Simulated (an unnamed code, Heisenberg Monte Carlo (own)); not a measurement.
**hypothetical NaVBr3: checking a spin model with pencil and paper**

Task: from a short table of exchange couplings for hypothetical NaVBr3, derive the molecular field and what follows from it.

Method: LDA with U = 2.56 eV on V d; plane-wave spin-polarised DFT, collinear, default PAW files, exchange couplings from one run's states, in the unnamed code.

In doubt: couplings from runs with rigid moments are approximate, which bears on exchange couplings and what follows from them.

## Step 1: Set-up

Symmetry: Pm-3m, No. 221, cubic system. The conventional cell has a = 5.121 Å, b = 5.121 Å, c = 5.121 Å, α = 90.00°, β = 90.00°, γ = 90.00°. Nearest to Na lie 12 Br at 3.62 Å. Nearest to V lie 6 Br at 2.56 Å. Br has 2 V at 2.56 Å and 4 Na at 3.62 Å nearest. Relaxed from a cell built as: invented: RbMnF3 (Pm-3m) with Br for F, V for Mn, Na for Rb. Farther neighbours and most contacts between anions are not listed.

Structure file:

```cif
data_structure
_symmetry_space_group_name_H-M 'Pm-3m'
_symmetry_Int_Tables_number 221
_cell_length_a 5.1206
_cell_length_b 5.1206
_cell_length_c 5.1206
_cell_angle_alpha 90.000
_cell_angle_beta 90.000
_cell_angle_gamma 90.000
_cell_volume 134.26
loop_
_atom_site_label
_atom_site_type_symbol
_atom_site_symmetry_multiplicity
_atom_site_Wyckoff_symbol
_atom_site_fract_x
_atom_site_fract_y
_atom_site_fract_z
_atom_site_occupancy
Na1 Na 1 a 0.00000 0.00000 0.00000 1
V1 V 1 b 0.50000 0.50000 0.50000 1
Br1 Br 3 c 0.50000 0.00000 0.50000 1
```

## Step 2: What the run gave

input.yaml reads:

```yaml
crystal:
  lattice:
    - [10.24117678, 0.0, 0.0]
    - [5.12058839, 5.12058839, 0.0]
    - [5.12058839, 0.0, 5.12058839]
  atoms:
    - { symbol: Na, position: [0.0, 0.0, 0.0] }
    - { symbol: Na, position: [0.5, 0.0, 0.0] }
    - { symbol: V, position: [0.75, 0.5, 0.5], spin: 2.5 }
    - { symbol: V, position: [0.25, 0.5, 0.5], spin: -2.5 }
    - { symbol: Br, position: [0.0, 0.0, 0.5] }
    - { symbol: Br, position: [0.5, 0.0, 0.5] }
    - { symbol: Br, position: [0.0, 0.5, 0.0] }
    - { symbol: Br, position: [0.5, 0.5, 0.0] }
    - { symbol: Br, position: [0.5, 0.5, 0.5] }
    - { symbol: Br, position: [0.0, 0.5, 0.5] }
magnetization:
  spin_polarized: true
kpoints:
  mp_grid: { grid: [3, 6, 6] }
  band_path:
    path:
      - [0.0, 0.0, 0.0]
      - [0.0, 0.5, 0.0]
      - [0.25, 0.625, 0.25]
      - [0.75, 0.75, 0.375]
      - [0.0, 0.0, 0.0]
      - [0.5, 0.5, 0.5]
      - [0.5, 0.75, 0.25]
    npoints: 11
hamiltonian:
  xc: lda
  hubbard:
    sites: [{ species: V, l: d, u_eff: 2.56, starting_ns: occupation_matrices }]
scf:
  occupations: { method: fermi_dirac, width: 0.05 }
  lower_state_search: "off"
output:
  write_bands: true
  eigenstates:
    nscf_kmesh: { grid: [4, 8, 8] }
    top_band: c86
    exchange_couplings: { magnetic: [{ species: V }] }
checkpoint:
  read: ground.run
```

On the command line:

```bash
> dft run input.yaml --threads 2 --pin off --max-ram 5120MiB --backend cpu --events-out ev --progress --plain --runs-dir out
```

Numbers of over 12 decimals in the logs are rounded to 6 here.

The program printed:

```text
[...]
k-point 0 ↑: bands = [... 39 lower, 3.2775, 3.4992, 3.4992, 3.4992, 6.2052, 6.4294, 6.4294, 6.8542, ... 9 higher]
  k-point 1 ↑: bands = [... 39 lower, 3.2732, 3.4952, 3.7366, 3.7366, 6.4312, 6.5237, 6.6372, 7.1217, ... 9 higher]
  k-point 2 ↑: bands = [... 39 lower, 3.2645, 3.4890, 4.0317, 4.0317, 6.4343, 6.4721, 7.4462, 7.7568, ... 9 higher]
  k-point 9 ↓: bands = [... 39 lower, 2.9225, 3.7325, 3.9044, 3.9454, 6.7013, 6.7582, 7.6541, 7.8994, ... 9 higher]
Occupation matrices written to <dir>
[key lines of the parts left out:]
SCF converged after 11 iterations
Magnetization: -0.0000 μB (43.0000 up, 43.0000 down)
Free energy (F): -24823.506052 eV
Fermi energy:    5.220970 eV
```

Wall time 13 min (2 threads of Arm Neoverse V1, shared host); peak memory 3 GiB; 26 min of CPU time.

This run about the antiferromagnetic state, at constrained moments, gave the couplings below. The convention is E = −Σ J_ij e_i·e_j over ordered pairs of unit vectors, so every pair counts twice and J > 0 favours parallel moments. The V atoms that carry the moments see the same couplings, so one of them stands for all; s is +1 for neighbours whose moment is parallel in this state and −1 for opposed ones.

| distance (Å) | neighbours z | s | J (meV) |
| --- | --- | --- | --- |
| 5.12 | 6 | -1 | -5.26 |
| 7.24 | 12 | +1 | -0.184 |

Shells beyond 7.24 Å are left out: from this cut on the running sum stays, over the next shells, within 2.5 % of the sum out to 10.2 Å, so closeness to the program's value is partly built in; the exercise shows the formula.

## Step 3: Mean-field temperature

In mean field each spin sees h = 2 J₀ m along its own direction, with J₀ = Σ z s J (the 2 comes from counting each pair twice). For classical unit spins m = coth x − 1/x with x = h/k_BT, which is x/3 for small x, so order sets in at k_BT = 2 J₀/3.

| distance (Å) | z × s × J | term (meV) | running J₀ (meV) | 2 J₀/3k_B (K) |
| --- | --- | --- | --- | --- |
| 5.12 | 6 × (-1) × (-5.26) | 31.6 | 31.6 | 244 |
| 7.24 | 12 × (+1) × (-0.184) | -2.21 | 29.4 | 227 |

With k_B = 0.08617 meV/K: T = 2 × 29.35 / (3 × 0.08617) = 227 K. The program, summing all shells, gives 222 K.

## Step 4: Energies of other orders

The energy of a collinear order is −Σ z s J a spin, with the signs s of that order. Summed by program over every pair out to 10.2 Å, against the free energies of self-consistent runs at a smearing of 0.05 eV (meV a magnetic atom, above «antiferro q=(1/2,1/2,1/2) +−»; q in fractions of the reciprocal vectors of the smallest cell):

| typed order | from the couplings | self-consistent | largest moment (μB) |
| --- | --- | --- | --- |
| antiferro q=(0,1/2,1/2) +− | 18.1 | 18.3 | 2.50 |
| antiferro q=(0,0,1/2) +− | 39.1 | 39.6 | 2.49 |
| ferro + | 63.1 | 63.6 | 2.49 |

## Step 5: Outcome

| Quantity | Value |
| --- | --- |
| J₀ from the table | 29.4 meV |
| mean-field temperature by hand | 227 K |
| mean-field temperature of the program | 222 K |

**Reading.** The table gives J₀ = 29.4 meV and a mean-field temperature of 227 K, 2.2 % from the program's value. Summed by distance, the neighbours at 5.12 Å support the order most, with 31.6 meV. The negative terms, 1 of 2, work against the order and lower J₀ by 2.21 meV together. The couplings miss the energies of the other orders by up to 1 %; leaving out the last 1 Å of pairs moves the sums by under 0.01 meV. Fluctuations lower the estimate: 137 K by Tyablikov, 148 K by Monte Carlo (own code), smoothed heat-capacity peak and 162 K by its susceptibility peak, against 222 K in mean field.

Caveats: In sibling runs with other settings (the kind of rotation, Hund's J and double counting; 2 of 3 at rigid moments) the mean-field temperature, where this order stays the lowest by its couplings, runs from 145 to 220 K. This exercise is set only for crystals whose listed pairs give the program's mean-field value within 4 %, so that agreement is no test of the method. Temperatures are for classical spins of fixed length. The program's own search for lower states was off in the run that this rests on. The compound is invented; its stability against other structures was not tested.

[Logs and program files are shortened in this print: banners, set-up blocks, solver, clock and traceback lines can be left out without a mark of their own.]

[Logs are printed without paths, hosts, clocks, repeated set-up lines and the standing remarks that a program may print on its own settings, such as how far it seeks lower states.]

[Hosts, paths, dates, database ids (printed as entryN), source tags and the programs' standing remarks are cut or masked in the printed files.]

[Where a cell is said to come from a database of computed structures, the database is the Materials Project.]
